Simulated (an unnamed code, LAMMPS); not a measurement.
# Molecular dynamics of a frame of liquid Al2O3 from 2500 K, run at 600 K (95 atoms)

How do the atoms of a frame of liquid Al2O3 from 2500 K, run at 600 K (95 atoms) move, and what local order do they keep?

Calculated with the unnamed code; Kohn-Sham DFT, PBE, PAW (set soft_2), plane waves.

### 1. The structure

The cell holds 95 atoms: 38 Al and 57 O. Its edges and angles: a = 10.461 Å, b = 10.461 Å, c = 10.461 Å, α = 90.0°, β = 90.0°, γ = 90.0°. 95 atoms (38 Al, 57 O) placed at random at 2.81 g/cm³, melted at 4500 K for 20 ps at fixed volume with the Morse and Coulomb pair potential with partial charges (Pedone, Malavasi, Menziani, Cormack and Segre, J. Phys. Chem. B 110, 11780 (2006)). Snapshot at the end of a hold of 20 ps at 2500 K and fixed volume.

Limits known from the start: The starting topology of bonds comes from the classical model. The cell was made at 2500 K but the dynamics is set to 600 K: the trajectory isn't one at 2500 K. Sampling is at Γ alone, for a cell whose shortest periodic width is 10 Å.

### 2. The classical run that made the cell

A classical potential supplies the starting structure, since it reaches far longer times than DFT.

This step: classical MD, Morse and Coulomb pair potential with partial charges (Pedone, Malavasi, Menziani, Cormack and Segre, J. Phys. Chem. B 110, 11780 (2006)) (LAMMPS 22 Jul 2025 - Update 4).

Contents of in.lmp:

```
# melt-quench of Al38O57
units metal
atom_style charge
boundary p p p
region box block 0 10.4611 0 10.4611 0 10.4611
create_box 2 box
mass 1 26.9815   # Al
mass 2 15.9990   # O
create_atoms 1 random 38 651279 NULL overlap 1.5 maxtry 2000
create_atoms 2 random 57 651286 NULL overlap 1.5 maxtry 2000
pair_style hybrid/overlay pedone 5.5 coul/long 8.0
pair_coeff * * coul/long
pair_coeff 1 2 pedone 0.361581 1.900442 2.164818 0.9   # Al-O
pair_coeff 2 2 pedone 0.042395 1.379316 3.618701 22   # O-O
set type 1 charge 1.8
set type 2 charge -1.2
kspace_style pppm 1.0e-4
neigh_modify delay 0 every 1 check yes
thermo_style custom step time temp pe press density
thermo_modify norm yes
timestep 0.002
thermo 100
min_style cg
minimize 1e-4 1e-4 200 2000
reset_timestep 0
velocity all create 4500 651280 mom yes dist gaussian
fix lim all nve/limit 0.05
fix lan all langevin 4500 4500 0.2 651281 zero yes
thermo 500
run 1000 post no
unfix lim
unfix lan
thermo 1666
fix md all nvt temp 4500 4500 0.2
run 10000 post no
unfix md
thermo 1666
fix md all nvt temp 4500 2500 0.2
run 5000 post no
unfix md
compute msd all msd com yes
thermo 2500
fix md all nvt temp 2500 2500 0.2
run 10000 post no
print "== T2500: mean square displacement over the hold $(c_msd[4]:%.2f) A^2"
unfix md
uncompute msd
write_dump all custom T2500.dump id type xs ys zs modify sort id
```

Command:

```sh
$ lmp -in in.lmp -log none -nocite
```

Numbers of over 12 decimals in the logs are rounded to 6 here.

Output:

```text
LAMMPS (22 Jul 2025 - Update 4)
Created orthogonal box = (0 0 0) to (10.4611 10.4611 10.4611)
Created 38 atoms
Created 57 atoms
PPPM initialization ...
  G vector (1/distance) = 0.38616941
  grid = 12 12 12
  estimated relative force accuracy = 4.4540257e-05
   Step          Time           Temp          PotEng         Press         Density
         0   0              0             -4.2666356      572617.06      2.8099619
        67   0.134          0             -13.410225     -68524.611      2.8099619
Minimization stats:
  Stopping criterion = energy tolerance
[... 18 lines left out ...]
   Step          Time           Temp          PotEng         Press         Density
[... 5 lines left out ...]
   Step          Time           Temp          PotEng         Press         Density
[... 2 lines left out ...]
     20000   40             2225.2328     -13.132836     -70427.923      2.8099619
     22500   45             2992.2505     -13.069703     -67913.707      2.8099619
     25000   50             2030.3266     -13.048213     -33484.892      2.8099619
     26000   52             2854.2111     -13.116228     -33974.277      2.8099619
== T2500: mean square displacement over the hold 36.18 A^2
```

### 3. Single point at the start

The forces at the start show how far the geometry lies from a minimum of this functional.

Contents of input.yaml:

```yaml
crystal:
  lattice:
    - [10.4611, 0.0, 0.0]
    - [0.0, 10.4611, 0.0]
    - [0.0, 0.0, 10.4611]
  atoms:
    - { symbol: Al, position: [0.87532, 0.01949, 0.36457] }
    - { symbol: Al, position: [0.64019, 0.807, 0.58795] }
    - { symbol: Al, position: [0.52206, 0.54715, 0.49682] }
    - { symbol: Al, position: [0.03395, 0.3073, 0.32816] }
    - { symbol: Al, position: [0.43102, 0.80388, 0.41156] }
    - { symbol: Al, position: [0.80294, 0.0117, 0.69281] }
    - { symbol: Al, position: [0.09131, 0.50111, 0.60307] }
    - { symbol: Al, position: [0.02628, 0.61172, 0.29764] }
    - { symbol: Al, position: [0.96377, 0.11417, 0.83919] }
    - { symbol: Al, position: [0.56193, 0.44666, 0.75629] }
    - { symbol: Al, position: [0.07314, 0.22329, 0.58461] }
    - { symbol: Al, position: [0.63549, 0.97069, 0.87413] }
    - { symbol: Al, position: [0.11305, 0.90508, 0.44798] }
    - { symbol: Al, position: [0.48008, 0.04429, 0.65557] }
    - { symbol: Al, position: [0.50582, 0.23892, 0.97068] }
    - { symbol: Al, position: [0.15694, 0.87196, 0.95729] }
    - { symbol: Al, position: [0.60593, 0.33559, 0.42377] }
    - { symbol: Al, position: [0.87336, 0.5384, 0.82453] }
    - { symbol: Al, position: [0.8435, 0.34319, 0.62936] }
    - { symbol: Al, position: [0.7827, 0.14899, 0.06662] }
    - { symbol: Al, position: [0.7479, 0.65998, 0.29796] }
    - { symbol: Al, position: [0.39201, 0.29736, 0.25772] }
    - { symbol: Al, position: [0.90862, 0.73094, 0.59442] }
    - { symbol: Al, position: [0.28747, 0.54153, 0.39381] }
    - { symbol: Al, position: [0.39972, 0.81395, 0.79737] }
    - { symbol: Al, position: [0.33596, 0.60301, 0.65078] }
    - { symbol: Al, position: [0.32618, 0.03732, 0.13944] }
    - { symbol: Al, position: [0.24523, 0.12773, 0.8673] }
    - { symbol: Al, position: [0.64938, 0.41262, 0.16256] }
    - { symbol: Al, position: [0.92895, 0.33834, 0.09541] }
    - { symbol: Al, position: [0.04065, 0.01007, 0.18646] }
    - { symbol: Al, position: [0.24861, 0.39483, 0.84943] }
    - { symbol: Al, position: [0.55251, 0.04192, 0.36839] }
    - { symbol: Al, position: [0.92782, 0.65834, 0.05007] }
    - { symbol: Al, position: [0.28115, 0.13871, 0.4401] }
    - { symbol: Al, position: [0.51034, 0.78941, 0.13263] }
    - { symbol: Al, position: [0.62873, 0.67267, 0.94422] }
    - { symbol: Al, position: [0.29865, 0.53843, 0.13232] }
    - { symbol: O, position: [0.18649, 0.95401, 0.10494] }
    - { symbol: O, position: [0.17747, 0.26228, 0.81083] }
    - { symbol: O, position: [0.03961, 0.78388, 0.00892] }
    - { symbol: O, position: [0.56609, 0.19248, 0.35292] }
    - { symbol: O, position: [0.52546, 0.60079, 0.85636] }
    - { symbol: O, position: [0.03716, 0.97379, 0.34902] }
    - { symbol: O, position: [0.38018, 0.07923, 0.78517] }
    - { symbol: O, position: [0.35251, 0.16123, 0.9988] }
    - { symbol: O, position: [0.16925, 0.63066, 0.26024] }
    - { symbol: O, position: [0.66362, 0.54373, 0.07805] }
    - { symbol: O, position: [0.16862, 0.30072, 0.46643] }
    - { symbol: O, position: [0.15193, 0.07741, 0.56162] }
    - { symbol: O, position: [0.70973, 0.38162, 0.52126] }
    - { symbol: O, position: [0.74874, 0.01692, 0.43816] }
    - { symbol: O, position: [0.50603, 0.89535, 0.52679] }
    - { symbol: O, position: [0.97396, 0.49378, 0.97651] }
    - { symbol: O, position: [0.52406, 0.32126, 0.84528] }
    - { symbol: O, position: [0.46824, 0.9409, 0.23816] }
    - { symbol: O, position: [0.31008, 0.84834, 0.91234] }
    - { symbol: O, position: [0.60826, 0.1157, 0.98097] }
    - { symbol: O, position: [0.42431, 0.13752, 0.52816] }
    - { symbol: O, position: [0.85768, 0.02921, 0.19194] }
    - { symbol: O, position: [0.43337, 0.64288, 0.11763] }
    - { symbol: O, position: [0.63654, 0.6575, 0.57795] }
    - { symbol: O, position: [0.79831, 0.38644, 0.76664] }
    - { symbol: O, position: [0.03022, 0.83035, 0.54698] }
    - { symbol: O, position: [0.2711, 0.44723, 0.0064] }
    - { symbol: O, position: [0.65066, 0.05219, 0.69224] }
    - { symbol: O, position: [0.76087, 0.30071, 0.14596] }
    - { symbol: O, position: [0.94594, 0.2202, 0.41663] }
    - { symbol: O, position: [0.80078, 0.65663, 0.91491] }
    - { symbol: O, position: [0.46119, 0.40241, 0.41792] }
    - { symbol: O, position: [0.0064, 0.36692, 0.61534] }
    - { symbol: O, position: [0.28285, 0.42649, 0.25943] }
    - { symbol: O, position: [0.931, 0.22561, 0.97313] }
    - { symbol: O, position: [0.28992, 0.91677, 0.41069] }
    - { symbol: O, position: [0.04574, 0.18538, 0.20618] }
    - { symbol: O, position: [0.02601, 0.54332, 0.45412] }
    - { symbol: O, position: [0.78937, 0.83056, 0.65639] }
    - { symbol: O, position: [0.50364, 0.32937, 0.1564] }
    [... 11 atom lines left out ...]
    - { symbol: O, position: [0.32196, 0.14143, 0.27007] }
    - { symbol: O, position: [0.39796, 0.64205, 0.41904] }
    - { symbol: O, position: [0.81574, 0.00276, 0.87557] }
    - { symbol: O, position: [0.98279, 0.41908, 0.22506] }
    - { symbol: O, position: [0.59438, 0.75326, 0.28752] }
    - { symbol: O, position: [0.22328, 0.55023, 0.78387] }
kpoints:
  mp_grid: { grid: [1, 1, 1] }
hamiltonian:
  xc: pbe
scf:
  occupations: { method: fermi_dirac, width: 0.025 }
output:
  forces: true
```

Command:

```sh
$ dft run input.yaml --threads 4 --pin off --max-ram 8192MiB --backend cpu --events-out ev --progress --plain --runs-dir out
```

Output:

```text
Engine: dft, aarch64-unknown-linux-gnu
Pseudopotentials: kind: paw
Pseudopotential: Al, paw, valence charge 3, recommended cutoff 420 eV (normal), Al.paw
Pseudopotential: O, paw, valence charge 6, recommended cutoff 420 eV (normal), O.paw
[... 5 lines on functional and potentials left out ...]
Crystal: 95 atoms, lattice volume = 1144.806 Å³
Basis set: ecut = 420 eV, 22335 PW (Γ), exchange–correlation on 144×144×144 points (8 copies of the dense FFT grid, shifted against one another)
Bands: 323, of which v1, the nominal top of the filled ones, is band 228 counted from 1 (227 counted from 0)
Symmetry: 1 space group operations
Space group: P1 (ITA 1), of the structure as read, at distance tolerance 1.0e-4 Å
k-points: 1
[... 5 lines on functional and potentials left out ...]
Initial density: superposition of atomic densities (neutral atoms: chi_scale 0, normalization atom), corrected by the library's trained network
Initial wavefunctions: pseudopotential atomic-orbital guess
Functional: x = pbe(κ = 0.804, μ = 0.219515), c = pbe(β = 0.066725)
SCF iter   1: F=—  HF=-52852.587178 eV  |F-HF|=—  |Δ(HF+E_count)|=         —  Δρ=3.91e-3  dr2=2.82e-1  ethr=1.77e-3  ⟨swp⟩=6.0  Hψ=1449  notcnv=0  defer=39
preconditioner: auto → Resta (q_TF=auto, 2.340 Å⁻¹)  ε∞=3.6  [insulator: Δε(μ)=1.251 eV  Ē_g=14.523 eV  σ=0.025 eV  W_gap=1.00  n_scr=250 (ndim 8)  ℏωp=23.4 eV  f_vac=0.050  D(μ)=0.00/eV (n_scr^D=0)  ε∞_Penn≈3.6]
SCF iter   2: F=—  HF=-52852.545321 eV  |F-HF|=—  |Δ(HF+E_count)|=   4.19e-2  Δρ=2.26e-3  dr2=6.99e-2  ethr=6.19e-5  ⟨swp⟩=2.0  Hψ=553  notcnv=0  defer=86
SCF iter   3: F=—  HF=-52852.540206 eV  |F-HF|=—  |Δ(HF+E_count)|=   5.11e-3  Δρ=1.01e-3  dr2=2.29e-2  ethr=1.53e-5  ⟨swp⟩=2.0  Hψ=421  notcnv=0  defer=27
automatic band count: iteration 3 solves 264 bands in place of 323: the levels show a gap, and the empty bands left out lie too high to hold charge; the band table lists the bands solved (type scf.n_extra_bands for more)
SCF iter   4: F=—  HF=-52852.537899 eV  |F-HF|=—  |Δ(HF+E_count)|=   2.31e-3  Δρ=3.42e-4  dr2=1.36e-3  ethr=5.03e-6  ⟨swp⟩=2.0  Hψ=419  notcnv=0  defer=27
SCF iter   5: F=—  HF=-52852.538138 eV  |F-HF|=—  |Δ(HF+E_count)|=   2.39e-4  Δρ=2.30e-4  dr2=4.94e-4  ethr=2.98e-7  ⟨swp⟩=2.0  Hψ=454  notcnv=0  defer=27
SCF iter   6: F=—  HF=-52852.538103 eV  |F-HF|=—  |Δ(HF+E_count)|=   3.47e-5  Δρ=4.58e-5  dr2=2.38e-5  ethr=1.08e-7  ⟨swp⟩=2.0  Hψ=452  notcnv=0  defer=27
SCF iter   7: F=—  HF=-52852.539427 eV  |F-HF|=—  |Δ(HF+E_count)|=   1.32e-3  Δρ=3.32e-5  dr2=1.07e-5  ethr=5.22e-9  ⟨swp⟩=2.0  Hψ=492  notcnv=0  defer=27
SCF iter   8: F=—  HF=-52852.539428 eV  |F-HF|=—  |Δ(HF+E_count)|=   1.17e-6  Δρ=9.02e-6  dr2=9.13e-7  ethr=2.35e-9  ⟨swp⟩=2.0  Hψ=454  notcnv=0  defer=27
SCF iter   9: F=—  HF=-52852.539429 eV  |F-HF|=—  |Δ(HF+E_count)|=   8.48e-7  Δρ=4.50e-6  dr2=2.09e-7  ethr=2.00e-10  ⟨swp⟩=2.0  Hψ=452  notcnv=0  defer=27
SCF iter  10: F=-52852.539429 eV  HF=-52852.539429 eV  |F-HF|=6.61e-9  |Δ(HF+E_count)|=   4.97e-8  Δρ=2.19e-6  dr2=4.95e-8  ethr=2.19e-11  ⟨swp⟩=4.0  Hψ=895  notcnv=0
SCF 1 converged in 10 iterations: F = -52852.539429 eV  dr2 = 4.95e-8
  greatest PAW one-centre occupation: 0.877 electrons in one spin orbital (limit 2), on the O atom at site 43 (counted from 0), in its partial waves of l = 0
SCF converged after 10 iterations
Free energy (F): -52852.539429 eV
Harris-Foulkes:  -52852.539429 eV  (|F-HF|=6.61e-9)
Internal energy: -52852.539429 eV  (E = F + TS)
E sigma→0 (E₀):  -52852.539429 eV
Entropy (-TS):   -0.000000 eV (-0.000 meV/atom)
Fermi energy:    5.928028 eV
--- Per-component energies (eV) ---
  E_band       = -1079.361137
  E_kinetic    = 11100.930199
  E_local      = -26534.307033  (includes V_loc(G=0)·N_el)
  E_nonlocal   = 3120.996810
  E_hartree    = 9994.086585
  E_xc         = -5768.427052
  E_vxc        = -6534.086098  (∫ρ·V_xc dr)
  E_paw        = -26812.836816  (= ΣΔE_a)
  E_vpaw       = -2221.207038  (= ΣTr[D̂ρ^β])
  E_aug_tail   = 0.143032  (compensation charges beyond the density's cutoff)
  E_ewald      = -17953.125153
  E_smearing   = -0.000000  (= −TS)
  E_closure    = 0.000000  (closes the sum)
  Σ components = -52852.539429   (vs F -52852.539429, Δ=0.00e0)
--- Forces (eV/Å), atoms counted from 1 ---
  atom   1  Al     3.95577220     3.27283590    -2.79180262
  atom   2  Al     0.20749794     3.94241412     0.91341498
  atom   3  Al     3.79516847     1.25330597    -1.22849160
  atom   4  Al     3.60820563     0.28126703    -0.35281198
  atom   5  Al    -1.45751355     1.72882364    -1.65387128
  atom   6  Al     0.05231905    -1.55621292    -1.83588861
  atom   7  Al    -2.02835192     3.00116144     0.03465585
  atom   8  Al    -6.00120962    -4.00815568     4.03939007
  atom   9  Al    -1.70380457     2.12934651     2.43289331
  atom  10  Al     0.86363197     3.26454088     0.92104241
  atom  11  Al     0.16937811    -1.89688708    -3.52197704
  atom  12  Al    -0.05357540     0.05907010     0.02102666
  atom  13  Al    10.94214431    -1.25171821     6.40193860
  atom  14  Al    -0.08994886     0.15038178    -0.68471091
[...]
atom  94  O      0.34383695    -0.01354120     0.20422672
  atom  95  O      0.20228939    -1.41854618    -2.31759175
  max |Σ_I F_I| component: 1.32e-4 eV/Å
```

Wall time 9.6 s (4 threads of Arm Neoverse V1, shared host); peak memory 1.3 GiB; 36 s of CPU time.

Numbers from this run:

- free energy: -52852.5394 eV
- free energy per atom: -556.3425 eV/atom
- SCF cycles: 10
- r.m.s. force component: 2.564 eV/Å
- longest force: 12.74 eV/Å
- Fermi energy: 5.928 eV

The r.m.s. force component of 2.6 eV/Å sets the starting point.

Neighbours are counted within 2.49 Å (O-Al).

Length of the force by element and coordination:

```csv
element,coordination,atoms,mean length of the force (eV/Å),spread,least,most
Al,all,38,4.24,2.29,0.0825,12.7
Al,3,3,4.98,1.25,3.50,6.56
Al,4,25,4.49,2.38,1.26,12.7
Al,5,10,3.41,2.08,0.0825,8.12
O,all,57,3.61,2.08,0.400,9.94
O,2,17,4.20,2.11,0.833,8.09
O,3,35,3.31,2.07,0.400,9.94
O,4,5,3.71,1.61,2.16,6.49
```

(Part 1 of 3 ends here.)

[Logs are printed without paths, hosts, clocks, repeated set-up lines and the standing remarks that a program may print on its own settings, such as how far it seeks lower states.]

[Hosts, paths, dates, database ids (printed as entryN), source tags and the programs' standing remarks are cut or masked in the printed files.]
